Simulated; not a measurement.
# GaP (F-43m): the host for defect calculations, part 2 of 2

Aim: the runs on the perfect crystal GaP (F-43m) that a defect calculation needs first.

Plane-wave PAW DFT, r2SCAN; relaxation of the host's cell and atoms; PAW set soft_1 (the session's first sound run).

So far. Step 3 (Dielectric tensors of the host): The electronic dielectric tensor is isotropic, 10.68. The static dielectric tensor is isotropic, 12.72.

### Step 5. Defect free supercell at the zone centre

Level of this step: plane-wave PAW DFT, r2SCAN; single point of the defect-free host, a test of the k-point sampling; PAW set soft_1.

The supercell is run at the zone centre, to see how far that sampling misses the dense mesh.

System of this step: GaP (F-43m). The cell holds 54 atoms: 27 Ga and 27 P. Its edges and angles: a = 11.565 Å, b = 11.565 Å, c = 11.565 Å, α = 60.0°, β = 60.0°, γ = 60.0°.

Contents of pristine.sampling_gamma/input.yaml:

```yaml
crystal:
  lattice:
    - [0.0, 8.1774375, 8.1774375]
    - [8.1774375, 0.0, 8.1774375]
    - [8.1774375, 8.1774375, 0.0]
  atoms:
    - { symbol: Ga, position: [0.0, 0.0, 0.0] }
    - { symbol: P, position: [0.25, 0.25, 0.25] }
    - { symbol: Ga, position: [0.0, 0.0, 0.3333333333] }
    - { symbol: P, position: [0.25, 0.25, 0.5833333333] }
    - { symbol: Ga, position: [0.0, 0.0, 0.6666666667] }
    - { symbol: P, position: [0.25, 0.25, 0.9166666667] }
    - { symbol: Ga, position: [0.0, 0.3333333333, 0.0] }
    - { symbol: P, position: [0.25, 0.5833333333, 0.25] }
    - { symbol: Ga, position: [0.0, 0.3333333333, 0.3333333333] }
    - { symbol: P, position: [0.25, 0.5833333333, 0.5833333333] }
    - { symbol: Ga, position: [0.0, 0.3333333333, 0.6666666667] }
    - { symbol: P, position: [0.25, 0.5833333333, 0.9166666667] }
    - { symbol: Ga, position: [0.0, 0.6666666667, 0.0] }
    - { symbol: P, position: [0.25, 0.9166666667, 0.25] }
    - { symbol: Ga, position: [0.0, 0.6666666667, 0.3333333333] }
    - { symbol: P, position: [0.25, 0.9166666667, 0.5833333333] }
    - { symbol: Ga, position: [0.0, 0.6666666667, 0.6666666667] }
    - { symbol: P, position: [0.25, 0.9166666667, 0.9166666667] }
    - { symbol: Ga, position: [0.3333333333, 0.0, 0.0] }
    - { symbol: P, position: [0.5833333333, 0.25, 0.25] }
    - { symbol: Ga, position: [0.3333333333, 0.0, 0.3333333333] }
    - { symbol: P, position: [0.5833333333, 0.25, 0.5833333333] }
    - { symbol: Ga, position: [0.3333333333, 0.0, 0.6666666667] }
    - { symbol: P, position: [0.5833333333, 0.25, 0.9166666667] }
    - { symbol: Ga, position: [0.3333333333, 0.3333333333, 0.0] }
    - { symbol: P, position: [0.5833333333, 0.5833333333, 0.25] }
    - { symbol: Ga, position: [0.3333333333, 0.3333333333, 0.3333333333] }
    - { symbol: P, position: [0.5833333333, 0.5833333333, 0.5833333333] }
    - { symbol: Ga, position: [0.3333333333, 0.3333333333, 0.6666666667] }
    - { symbol: P, position: [0.5833333333, 0.5833333333, 0.9166666667] }
    - { symbol: Ga, position: [0.3333333333, 0.6666666667, 0.0] }
    - { symbol: P, position: [0.5833333333, 0.9166666667, 0.25] }
    - { symbol: Ga, position: [0.3333333333, 0.6666666667, 0.3333333333] }
    - { symbol: P, position: [0.5833333333, 0.9166666667, 0.5833333333] }
    - { symbol: Ga, position: [0.3333333333, 0.6666666667, 0.6666666667] }
    - { symbol: P, position: [0.5833333333, 0.9166666667, 0.9166666667] }
    - { symbol: Ga, position: [0.6666666667, 0.0, 0.0] }
    - { symbol: P, position: [0.9166666667, 0.25, 0.25] }
    - { symbol: Ga, position: [0.6666666667, 0.0, 0.3333333333] }
    - { symbol: P, position: [0.9166666667, 0.25, 0.5833333333] }
    - { symbol: Ga, position: [0.6666666667, 0.0, 0.6666666667] }
    - { symbol: P, position: [0.9166666667, 0.25, 0.9166666667] }
    - { symbol: Ga, position: [0.6666666667, 0.3333333333, 0.0] }
    - { symbol: P, position: [0.9166666667, 0.5833333333, 0.25] }
    - { symbol: Ga, position: [0.6666666667, 0.3333333333, 0.3333333333] }
    - { symbol: P, position: [0.9166666667, 0.5833333333, 0.5833333333] }
    - { symbol: Ga, position: [0.6666666667, 0.3333333333, 0.6666666667] }
    - { symbol: P, position: [0.9166666667, 0.5833333333, 0.9166666667] }
    - { symbol: Ga, position: [0.6666666667, 0.6666666667, 0.0] }
    - { symbol: P, position: [0.9166666667, 0.9166666667, 0.25] }
    - { symbol: Ga, position: [0.6666666667, 0.6666666667, 0.3333333333] }
    - { symbol: P, position: [0.9166666667, 0.9166666667, 0.5833333333] }
    - { symbol: Ga, position: [0.6666666667, 0.6666666667, 0.6666666667] }
    - { symbol: P, position: [0.9166666667, 0.9166666667, 0.9166666667] }
basis:
  ecutwfc: 500
  xc_grid: 2
hamiltonian:
  xc: r2scan
  pseudopotentials: { kind: paw, paw: { folder: soft_1 } }
kpoints:
  mp_grid: { grid: [1, 1, 1] }
scf:
  occupations: { method: fermi_dirac, width: 0.01 }
  max_iter: 100
  lower_state_search: "off"
checkpoint:
  write: "../pristine.sampling_gamma.run"
  compress: false
  write_wavefunctions: false
  write_every: 100000
```

Run with:

```bash
> dft run input.yaml --threads 32 --pin off --max-ram 84787MiB --backend cuda --events-out ev --progress --plain --runs-dir out --max-vram 78GiB
```

Numbers of over 12 decimals in the logs are rounded to 6 here.

Log:

```text
[...]
GPU FFT provider: cuFFT
GPU libraries: cuBLAS 13.8.1, cuFFT 12.4.0, cuSOLVER 12.3.2
[...]
Crystal: 54 atoms, lattice volume = 1093.658 Å³
Basis set: ecut = 500 eV, 27725 PW (Γ), exchange–correlation on 180×180×180 points (8 copies of the dense FFT grid, shifted against one another)
Bands: 297, of which v1, the nominal top of the filled ones, is band 243 counted from 1 (242 counted from 0)
Symmetry: 648 space group operations
[...]
k-points: 1
[...]
GPU buffer pool allocated for 729000 grid points (all kernels)
[...]
SCF iter   1: F=-122846.695817 eV  HF=-122850.954156 eV  |Δ(HF+E_count)|=         —  Δρ=5.49e-2  dr2=2.37e1  dr2_τ=5.97e-1  Hψ=1145
[...]
SCF iter   3: F=-122850.164891 eV  HF=-122850.164910 eV  |Δ(HF+E_count)|=   4.66e-1  Δρ=3.63e-3  dr2=2.19e-1  dr2_τ=3.50e-3  Hψ=370
automatic band count: iteration 3 solves 281 bands in place of 297: the levels show a gap, and the empty bands left out lie too high to hold charge; the band table lists the bands solved (type scf.n_extra_bands for more)
SCF iter   4: F=-122850.183958 eV  HF=-122850.188562 eV  |Δ(HF+E_count)|=   2.37e-2  Δρ=1.80e-3  dr2=1.71e-2  dr2_τ=2.61e-4  Hψ=535
[...]
SCF iter   9: F=-122850.189170 eV  HF=-122850.189170 eV  |Δ(HF+E_count)|=   2.06e-7  Δρ=1.17e-6  dr2=2.51e-8  dr2_τ=2.36e-10  Hψ=753
SCF 1 converged in 9 iterations: F = -122850.189170 eV  dr2 = 2.51e-8
[...]
SCF converged after 9 iterations
Free energy (F): -122850.189170 eV
[...]
Internal energy: -122850.189170 eV  (E = F + TS)
E sigma→0 (E₀):  -122850.189170 eV
Fermi energy:    7.954454 eV
[...]
```

It took 1.4 s on 1 × NVIDIA GB200 with 32 threads of Arm Neoverse V2, shared host; peak memory 1.2 GiB.

### Step 6. Defect free supercell at the quarter point

The supercell is run at one point off the zone centre, to see how far that sampling misses the dense mesh.

pristine.sampling_quarter/input.yaml, as its differences from pristine.sampling_gamma/input.yaml of step 5:

```diff
@@ -67,3 +67,3 @@
 kpoints:
-  mp_grid: { grid: [1, 1, 1] }
+  mp_grid: { grid: [1, 1, 1], shift: [0.25, 0.25, 0.25] }
 scf:
@@ -73,3 +73,3 @@
 checkpoint:
-  write: "../pristine.sampling_gamma.run"
+  write: "../pristine.sampling_quarter.run"
   compress: false
```

Log:

```text
[...]
GPU FFT provider: cuFFT
GPU libraries: cuBLAS 13.8.1, cuFFT 12.4.0, cuSOLVER 12.3.2
[...]
Crystal: 54 atoms, lattice volume = 1093.658 Å³
Basis set: ecut = 500 eV, 27725 PW (Γ), exchange–correlation on 180×180×180 points (8 copies of the dense FFT grid, shifted against one another)
Bands: 297, of which v1, the nominal top of the filled ones, is band 243 counted from 1 (242 counted from 0)
Symmetry: 162 space group operations
k-points: 1
[...]
GPU buffer pool allocated for 729000 grid points (all kernels)
[...]
SCF iter   1: F=-122854.427003 eV  HF=-122857.483198 eV  |Δ(HF+E_count)|=         —  Δρ=5.22e-2  dr2=2.05e1  dr2_τ=5.16e-1  Hψ=1156
[...]
SCF iter   9: F=-122857.216440 eV  HF=-122857.216440 eV  |Δ(HF+E_count)|=   1.77e-7  Δρ=8.58e-7  dr2=1.29e-8  dr2_τ=1.05e-10  Hψ=910
SCF 1 converged in 9 iterations: F = -122857.216440 eV  dr2 = 1.29e-8
[...]
SCF converged after 9 iterations
Free energy (F): -122857.216440 eV
[...]
Internal energy: -122857.216440 eV  (E = F + TS)
E sigma→0 (E₀):  -122857.216440 eV
Fermi energy:    7.909686 eV
[...]
```

The job ended after 1.4 s (1 × NVIDIA GB200 with 32 threads; peak memory 1.4 GiB).

### Step 7. Outcome

```json
{
  "primitive cell vectors, lengths": "3.855, 3.855, 3.855 Å",
  "electronic dielectric constant": "10.68",
  "static dielectric constant": "12.72",
  "gap on the k-mesh of the response run (PBEsol)": "1.52 eV",
  "energy an atom at the zone centre alone less that on the dense mesh": "0.242 eV",
  "energy an atom at one point at (¼, ¼, ¼) less that on the dense mesh": "0.112 eV"
}
```

**Reading.** The k-mesh can miss the band edges, so this gap is an upper bound at this level. All at zero temperature.

[Logs are printed without paths, hosts, clocks, repeated set-up lines and the standing remarks that a program may print on its own settings, such as how far it seeks lower states.]

[Hosts, paths, dates, database ids (printed as entryN), source tags and the programs' standing remarks are cut or masked in the printed files.]

[Runs of the host that timed out are not shown.]

[For some hosts the program warned that the k-mesh of the response run may be too coarse for force constants and the static dielectric constant; such warnings are not always shown.]

[The program warned that the k-mesh of a response run behind this text may be too coarse: force constants, and the static dielectric constant and all else formed from them, are not shown converged.]
